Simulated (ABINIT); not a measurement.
# CsI (Pm-3m): G0W0 in ABINIT against the bands in the screening, part 2 of 2

Wanted: the cheapest bands in the screening that holds the gap of CsI (Pm-3m).

ABINIT 10.8.3; PBE and many-body steps on it, plane waves. Known limits of the many-body steps: not at the basis limit; no spin-orbit coupling.

So far. Step 2 (Screening, 4×4×4 mesh, 16 bands, screening to 130.6 eV): Local fields lower ε∞ by 13 %. Step 5 (33 bands): The gap on the mesh goes from 3.88 eV to 5.55 eV, a correction of +1.67 eV.

## 6. Screening, 4×4×4 mesh, 118 bands, screening to 130.6 eV

This step: RPA screening on PBE, plane waves, norm-conserving pseudopotentials.

Contents of run.abi:

```
acell 3*1.0 Angstrom
rprim 
  4.566700000000 0.000000000000 0.000000000000
  0.000000000000 4.566700000000 0.000000000000
  0.000000000000 0.000000000000 4.566700000000
ntypat 2
znucl 55 53
natom 2
typat 1 2
xred 
  0.000000000000 0.000000000000 0.000000000000
  0.500000000000 0.500000000000 0.500000000000
pp_dirpath "pseudos"
pseudos "Cs.upf, I.upf"
ecut 31
ngkpt 4 4 4
nshiftk 1
shiftk 0 0 0
kptopt 1
chksymbreak 0
istwfk *1
occopt 1
irdwfk 1
optdriver 3
nband 118
ecuteps 4.8
inclvkb 2
awtr 1
symchi 1
indata_prefix "in"
outdata_prefix "out"
tmpdata_prefix "tmp"
```

Launch:

```bash
$ OMP_NUM_THREADS=1 mpirun -n 4 abinit run.abi > log
```

The program printed:

```text
.Version 10.8.3 of ABINIT. v10.8.2 released Aug 2026.

 Symmetries : space group Pm -3 m (#221); Bravais cP (primitive cubic)
[... echo of the input left out ...]
== DATASET  1 ==================================================================
-   mpi_nproc: 4, omp_nthreads: 1 (-1 if OMP is not activated)

--- !DatasetInfo
iteration_state: {dtset: 1, }
dimensions: {natom: 2, nkpt: 10, mband: 118, nsppol: 1, nspinor: 1, nspden: 1, mpw: 5400, }
cutoff_energies: {ecut:  31.0, pawecutdg:  -1.0, }
[...]
--------------------------------------------------------------------------------
[... chi0 elements left out ...]
 For q-point:  0.000010 0.000020 0.000030
  dielectric constant =   3.1231
  dielectric constant without local fields =   3.8022

  Average fulfillment of the sum rule on Im[epsilon] for q-point    1 :     89.69  [%]
[... wings left out ...]
  q-point number  2        q = ( 0.250000, 0.000000, 0.000000) [r.l.u.]
--------------------------------------------------------------------------------
[... chi0 elements left out ...]
  Average fulfillment of the sum rule on Im[epsilon] for q-point    2 :    102.53  [%]

 [... 8 further q-points ...]
```

The job ended after 38 s (4 MPI ranks of Intel Xeon Platinum 8488C (Sapphire Rapids), shared host; peak memory 1.3 GiB; 2.5 min of CPU time).

This step gave:

```yaml
eps_infinity_with_local_fields_on_this_mesh_along_the_program_s_q_direction: 3.123
the_same_without_local_fields: 3.802
plasma_frequency: 15.22 eV
plane_waves_in_the_screening_matrix: 341
```

## 7. 118 bands

This step: G0W0 on PBE, plane waves, norm-conserving pseudopotentials.

Edit run.abi of step 6 so:

```diff
@@ -23,8 +23,17 @@
 irdwfk 1
-optdriver 3
+optdriver 4
 nband 118
+gwcalctyp 0
+ecutsigx 31
+symsigma 1
+nkptgw 2
+kptgw 
+  0.5000000000 0.5000000000 0.0000000000
+  0.0000000000 0.0000000000 0.0000000000
+bdgw 
+  6 10
+  6 11
 ecuteps 4.8
-inclvkb 2
-awtr 1
-symchi 1
+irdscr 1
+ppmodel 1
 indata_prefix "in"
```

The program printed:

```text
.Version 10.8.3 of ABINIT. v10.8.2 released Aug 2026.

 Symmetries : space group Pm -3 m (#221); Bravais cP (primitive cubic)
[... echo of the input left out ...]
== DATASET  1 ==================================================================
-   mpi_nproc: 4, omp_nthreads: 1 (-1 if OMP is not activated)

--- !DatasetInfo
iteration_state: {dtset: 1, }
dimensions: {natom: 2, nkpt: 10, mband: 118, nsppol: 1, nspinor: 1, nspden: 1, mpw: 5400, }
cutoff_energies: {ecut:  31.0, pawecutdg:  -1.0, }
[...]
Band     E0 <VxcDFT>   SigX SigC(E0)      Z dSigC/dE  Sig(E)    E-E0       E
[...]
10   5.570  -6.929  -3.251  -2.999   0.841  -0.190  -6.358   0.571   6.141
       11   5.570  -6.929  -3.251  -2.999   0.841  -0.190  -6.358   0.571   6.141

== END DATASET(S) ==============================================================
================================================================================

 -outvars: echo values of variables after computation  --------
           etotal      0.0000000000E+00
            nband         118
             nkpt          10
          spgroup         221
 [... the other variables as echoed above ...]

 Calculation completed.
```

It took 23 s on 4 MPI ranks; peak memory 1.4 GiB; 92 s of CPU time.

This step gave:

| Quantity | Value |
| --- | --- |
| G0W0 gap on the points computed | 5.596 eV |
| starting gap on the mesh | 3.883 eV |
| k of the valence top | 0.5, 0.5, 0 |
| k of the conduction bottom | 0, 0, 0 |
| least direct G0W0 gap on the computed points | 5.694 eV |

Against the run before, the gap moves by +0.042 eV.

## 8. Screening, 4×4×4 mesh, 264 bands, screening to 130.6 eV

This step: RPA screening on PBE, plane waves, norm-conserving pseudopotentials.

Edit run.abi of step 7 so:

```diff
@@ -23,17 +23,8 @@
 irdwfk 1
-optdriver 4
-nband 118
-gwcalctyp 0
-ecutsigx 31
-symsigma 1
-nkptgw 2
-kptgw 
-  0.5000000000 0.5000000000 0.0000000000
-  0.0000000000 0.0000000000 0.0000000000
-bdgw 
-  6 10
-  6 11
+optdriver 3
+nband 264
 ecuteps 4.8
-irdscr 1
-ppmodel 1
+inclvkb 2
+awtr 1
+symchi 1
 indata_prefix "in"
```

The program printed:

```text
.Version 10.8.3 of ABINIT. v10.8.2 released Aug 2026.

 Symmetries : space group Pm -3 m (#221); Bravais cP (primitive cubic)
[... echo of the input left out ...]
== DATASET  1 ==================================================================
-   mpi_nproc: 4, omp_nthreads: 1 (-1 if OMP is not activated)

--- !DatasetInfo
iteration_state: {dtset: 1, }
dimensions: {natom: 2, nkpt: 10, mband: 264, nsppol: 1, nspinor: 1, nspden: 1, mpw: 5400, }
cutoff_energies: {ecut:  31.0, pawecutdg:  -1.0, }
[...]
--------------------------------------------------------------------------------
[... chi0 elements left out ...]
 For q-point:  0.000010 0.000020 0.000030
  dielectric constant =   3.1235
  dielectric constant without local fields =   3.8027

  Average fulfillment of the sum rule on Im[epsilon] for q-point    1 :    100.69  [%]
[... wings left out ...]
  q-point number  2        q = ( 0.250000, 0.000000, 0.000000) [r.l.u.]
--------------------------------------------------------------------------------
[... chi0 elements left out ...]
  Average fulfillment of the sum rule on Im[epsilon] for q-point    2 :    107.53  [%]

 [... 8 further q-points ...]
```

The job ended after 83 s (4 MPI ranks; peak memory 2.2 GiB; 5.5 min of CPU time).

This step gave:

| Quantity | Value |
| --- | --- |
| ε∞ with local fields, on this mesh, along the program's q direction | 3.123 |
| the same without local fields | 3.803 |
| plasma frequency | 15.22 eV |
| plane waves in the screening matrix | 341 |

## 9. 264 bands

This step: G0W0 on PBE, plane waves, norm-conserving pseudopotentials.

Edit run.abi of step 8 so:

```diff
@@ -23,8 +23,17 @@
 irdwfk 1
-optdriver 3
-nband 264
+optdriver 4
+nband 118
+gwcalctyp 0
+ecutsigx 31
+symsigma 1
+nkptgw 2
+kptgw 
+  0.5000000000 0.5000000000 0.0000000000
+  0.0000000000 0.0000000000 0.0000000000
+bdgw 
+  6 10
+  6 11
 ecuteps 4.8
-inclvkb 2
-awtr 1
-symchi 1
+irdscr 1
+ppmodel 1
 indata_prefix "in"
```

The program printed:

```text
.Version 10.8.3 of ABINIT. v10.8.2 released Aug 2026.

 Symmetries : space group Pm -3 m (#221); Bravais cP (primitive cubic)
[... echo of the input left out ...]
== DATASET  1 ==================================================================
-   mpi_nproc: 4, omp_nthreads: 1 (-1 if OMP is not activated)

--- !DatasetInfo
iteration_state: {dtset: 1, }
dimensions: {natom: 2, nkpt: 10, mband: 118, nsppol: 1, nspinor: 1, nspden: 1, mpw: 5400, }
cutoff_energies: {ecut:  31.0, pawecutdg:  -1.0, }
[...]
Band     E0 <VxcDFT>   SigX SigC(E0)      Z dSigC/dE  Sig(E)    E-E0       E
[...]
10   5.570  -6.929  -3.251  -3.028   0.840  -0.190  -6.383   0.546   6.116
       11   5.570  -6.929  -3.251  -3.028   0.840  -0.190  -6.383   0.546   6.116

== END DATASET(S) ==============================================================
================================================================================

 -outvars: echo values of variables after computation  --------
           etotal      0.0000000000E+00
            nband         118
             nkpt          10
          spgroup         221
 [... the other variables as echoed above ...]

 Calculation completed.
```

It took 23 s on 4 MPI ranks; peak memory 1.4 GiB; 93 s of CPU time.

This step gave:

```
G0W0 gap on the points computed              : 5.633 eV
starting gap on the mesh                     : 3.883 eV
k of the valence top                         : 0.5, 0.5, 0
k of the conduction bottom                   : 0, 0, 0
least direct G0W0 gap on the computed points : 5.73 eV
```

Against the run before, the gap moves by +0.037 eV.

## 10. Side by side

Times are wall times on 4 MPI ranks of Intel Xeon Platinum 8488C (Sapphire Rapids), shared host, good to a factor of about two. A run's time includes the screening step that it read.

```
      run   mesh  bands  screening cutoff (eV)  DFT gap (eV)  gap on the mesh (eV)  direct (eV)  ε∞ used     time
 16 bands  4×4×4    118                  130.6         3.883                 5.831        5.935     3.06     29 s
 33 bands  4×4×4    118                  130.6         3.883                 5.554        5.655     3.11     35 s
118 bands  4×4×4    118                  130.6         3.883                 5.596        5.694     3.12     61 s
264 bands  4×4×4    118                  130.6         3.883                 5.633        5.730     3.12  1.8 min
```

## 11. Summary of results

| Quantity | Value |
| --- | --- |
| 16 bands | 5.831 eV |
| 33 bands | 5.554 eV |
| 118 bands | 5.596 eV |
| 264 bands | 5.633 eV |
| known limits | not at the basis limit; no spin-orbit coupling |

In words: The setting moved: bands in the screening. From 16 bands to 264 bands the gap moves by −0.20 eV, for 3.7 times the time, not steadily: it passes through 5.55 eV. The last step still moves it by +0.037 eV. Bands and screening cutoff are coupled, so a series along one setting does not show full convergence. Bands and cutoff are finite, so the gap is not at the basis limit. The miss can reach some tenths of an eV and take either sign; the mesh is an error of its own. In the G0W0 runs levels were corrected at 2 k points alone, so a gap called «on the mesh» is the least over those, and an edge elsewhere would be missed. The many-body steps are scalar-relativistic: spin-orbit coupling is not in them.

[Paths, hosts, dates, memory and timing lines, banners, echoed tables and standing remarks are left out of the program output.]

[Logs are printed without paths, hosts, clocks, repeated set-up lines and the standing remarks that a program may print on its own settings, such as how far it seeks lower states.]

[Runs of the session that timed out or met a known fault of the program may be left out.]

[Hosts, paths, dates, database ids (printed as entryN), source tags and the programs' standing remarks are cut or masked in the printed files.]

[G0W0 gaps are taken among the corrected bands and points alone; a level outside them can change the order at an edge.]

[Where the unnamed code stands beside ABINIT at settings called matched, ABINIT's density can come from a denser mesh and the files from another edition; pairs whose starting gaps differed by over 0.03 eV were left out, so agreement reads better than it is.]
